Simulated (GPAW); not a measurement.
**Sr2Fe2S2OF2: which magnetic order is lowest**

Does Sr2Fe2S2OF2 prefer parallel or opposed moments, or none?

Method: PBE with U = 4.5 eV on Fe d; plane waves with GPAW's PAW setups, scalar-relativistic, in GPAW 26.7.0.

Most raw output is cut from this account.

## 1. The starting structure

Symmetry: I4/mmm, No. 139, tetragonal system. The conventional cell has a = 4.040 Å, b = 4.040 Å, c = 17.998 Å, α = 90.00°, β = 90.00°, γ = 90.00°. Nearest to Sr lie 4 F at 2.47 Å and 1 O at 3.08 Å and 4 S at 3.18 Å. Nearest to Fe lie 2 O at 2.02 Å and 4 S at 2.63 Å. S has 4 Fe at 2.63 Å and 4 Sr at 3.18 Å nearest. O has 4 Fe at 2.02 Å and 2 Sr at 3.08 Å nearest. F has 4 Sr at 2.47 Å nearest. Farther neighbours and most contacts between anions are not listed.

## 2. Run 1 (ferro ++)

Parallel moments need no larger cell; this start tests for a ferromagnetic state only. A Hubbard term is added for the open shell, at a value in common use.

order1.py reads:

```python
import json
import numpy as np
from ase import Atoms
from ase.parallel import paropen, parprint
from gpaw import GPAW

atoms = Atoms(['Sr', 'Sr', 'Fe', 'Fe', 'S', 'S', 'O', 'F', 'F'],
    cell=[[-2.02, 2.02, 8.999],
         [2.02, -2.02, 8.999],
         [2.02, 2.02, -8.999]],
    scaled_positions=[[0.671, 0.671, 0.0],
         [0.329, 0.329, 0.0],
         [0.0, 0.5, 0.5],
         [0.5, 0.0, 0.5],
         [0.09381, 0.09381, 0.0],
         [0.90619, 0.90619, 0.0],
         [0.5, 0.5, 0.0],
         [0.25, 0.75, 0.5],
         [0.75, 0.25, 0.5]],
    pbc=True,
    magmoms=[0.0, 0.0, 4.0, 4.0, 0.0, 0.0, 0.0, 0.0, 0.0])
atoms.calc = GPAW(mode={'name': 'pw', 'ecut': 700},
    xc='PBE',
    kpts={'size': (8, 8, 8), 'gamma': True},
    occupations={'name': 'fermi-dirac', 'width': 0.05},
    convergence={'density': 1e-05, 'energy': 1e-05},
    maxiter=200,
    setups={'Fe': ':d,4.5'},
    symmetry={'tolerance': 1e-4},
    txt='order1.txt')
e = atoms.get_potential_energy(force_consistent=True)
res = {'free_energy': e, 'energy_sigma0': atoms.get_potential_energy(), 'fermi_energy': atoms.calc.get_fermi_level()}
res['moments'] = atoms.get_magnetic_moments().tolist()
res['total'] = atoms.get_magnetic_moment()
parprint('site moments (muB):', np.round(res['moments'], 3))
parprint(f"total moment: {res['total']:.3f} muB")
parprint(f'free energy: {e:.6f} eV')
atoms.calc.write('order1.gpw')
with paropen('results.json', 'w') as f:
    json.dump(res, f)
```

Launch:

```
OMP_NUM_THREADS=1 mpirun -n 8 gpaw python order1.py > order1.log
```

Wall time 7 min (8 MPI ranks of Arm Neoverse V2, shared host); peak memory 6.8 GiB.

The program warns that the cell vectors are strongly skewed. A reduced cell would be the safer input.

Spin moment in the augmentation sphere by atom:

```tsv
atom	spin moment in the augmentation sphere (μB)
Sr1	0.01
Sr2	0.01
Fe3	3.58
Fe4	3.58
S5	0.09
S6	0.09
O7	0.14
F8	0.00
F9	0.00
```

Numbers from this step:

```yaml
magnetization: 8 μB
final_state: ferromagnetic
```

After 18 cycles the largest moment stands at 3.58 μB.

## 3. Start 2: antiferro +-

Another pattern of signs weighs the neighbour shells otherwise.

order2.py is the script of step 2 with these lines changed:

```diff
@@ -20,3 +20,3 @@
     pbc=True,
-    magmoms=[0.0, 0.0, 4.0, 4.0, 0.0, 0.0, 0.0, 0.0, 0.0])
+    magmoms=[0.0, 0.0, 4.0, -4.0, 0.0, 0.0, 0.0, 0.0, 0.0])
 atoms.calc = GPAW(mode={'name': 'pw', 'ecut': 700},
@@ -29,3 +29,3 @@
     symmetry={'tolerance': 1e-4},
-    txt='order1.txt')
+    txt='order2.txt')
 e = atoms.get_potential_energy(force_consistent=True)
@@ -37,3 +37,3 @@
 parprint(f'free energy: {e:.6f} eV')
-atoms.calc.write('order1.gpw')
+atoms.calc.write('order2.gpw')
 with paropen('results.json', 'w') as f:
```

Launch:

```
OMP_NUM_THREADS=1 mpirun -n 8 gpaw python order2.py > order2.log
```

Wall time 8.1 min (8 MPI ranks); peak memory 7.1 GiB; 61 min of CPU time.

Spin moment in the augmentation sphere by atom:

```tsv
atom	spin moment in the augmentation sphere (μB)
Sr1	0.00
Sr2	0.00
Fe3	3.55
Fe4	-3.55
S5	0.00
S6	0.00
O7	0.00
F8	0.00
F9	0.00
```

Numbers from this step:

| Item | Value |
| --- | --- |
| magnetization | 0 μB |
| final state | antiferromagnetic |

It lies 54.0 meV a seeded atom under the first start, and its largest moment is 3.55 μB against 3.58 μB.

## 4. Start 3: no spin polarisation

This run holds no moments, which gives a state to set the others against.

nospin.py is the script of step 3 with these lines changed:

```diff
@@ -19,4 +19,3 @@
          [0.75, 0.25, 0.5]],
-    pbc=True,
-    magmoms=[0.0, 0.0, 4.0, -4.0, 0.0, 0.0, 0.0, 0.0, 0.0])
+    pbc=True)
 atoms.calc = GPAW(mode={'name': 'pw', 'ecut': 700},
@@ -29,11 +28,7 @@
     symmetry={'tolerance': 1e-4},
-    txt='order2.txt')
+    txt='nospin.txt')
 e = atoms.get_potential_energy(force_consistent=True)
 res = {'free_energy': e, 'energy_sigma0': atoms.get_potential_energy(), 'fermi_energy': atoms.calc.get_fermi_level()}
-res['moments'] = atoms.get_magnetic_moments().tolist()
-res['total'] = atoms.get_magnetic_moment()
-parprint('site moments (muB):', np.round(res['moments'], 3))
-parprint(f"total moment: {res['total']:.3f} muB")
 parprint(f'free energy: {e:.6f} eV')
-atoms.calc.write('order2.gpw')
+atoms.calc.write('nospin.gpw')
 with paropen('results.json', 'w') as f:
```

Launch:

```
OMP_NUM_THREADS=1 mpirun -n 8 gpaw python nospin.py > nospin.log
```

It took 2.8 min on 8 MPI ranks; peak memory 5 GiB; 21 min of CPU time.

Read from the output:

* final state: non-magnetic (no spin polarisation)

It lies 2265 meV a seeded atom over the first start.

## 5. The states side by side

These are free energies at a smearing of 0.05 eV, so its entropy term is in the differences. They are divided by the number of seeded atoms, so that cells of unlike size compare.

Orders:

```tsv
start	final state	typed order kept	energy over the lowest (meV a seeded atom)	largest site moment (μB)	net moment (μB a primitive cell)	mesh matched	CPU time (s)
ferro ++	ferromagnetic	yes	54	3.575	8	yes	3165
antiferro +-	antiferromagnetic	yes	0	3.548	0	yes	3672
no spin polarisation	non-magnetic	-	2319	0	0	yes	1262
```

## 6. Summary of results

| Property | Result |
| --- | --- |
| lowest state found | antiferromagnetic (typed antiferro +-) |
| largest site moment | 3.55 μB |
| next state | ferromagnetic, 54.0 meV a seeded atom higher |
| run without spin seeds, over the lowest | 2319 meV a seeded atom |

**Reading.** The lowest state found is antiferromagnetic, reached from the start antiferro +-, with moments up to 3.55 μB. The next state costs 54 meV a seeded atom. Only 3 starts are shown; other collinear patterns, canted and longer-period orders are not. Under a U a part-filled d shell can order its orbitals; no such lower state was searched for, and the cell's symmetry can forbid it.

[Logs and program files are shortened in this print: banners, set-up blocks, solver, clock and traceback lines can be left out without a mark of their own.]

[Logs are printed without paths, hosts, clocks, repeated set-up lines and the standing remarks that a program may print on its own settings, such as how far it seeks lower states.]

[Hosts, paths, dates, database ids (printed as entryN), source tags and the programs' standing remarks are cut or masked in the printed files.]

[Where a cell is said to come from a database of computed structures, the database is the Materials Project.]
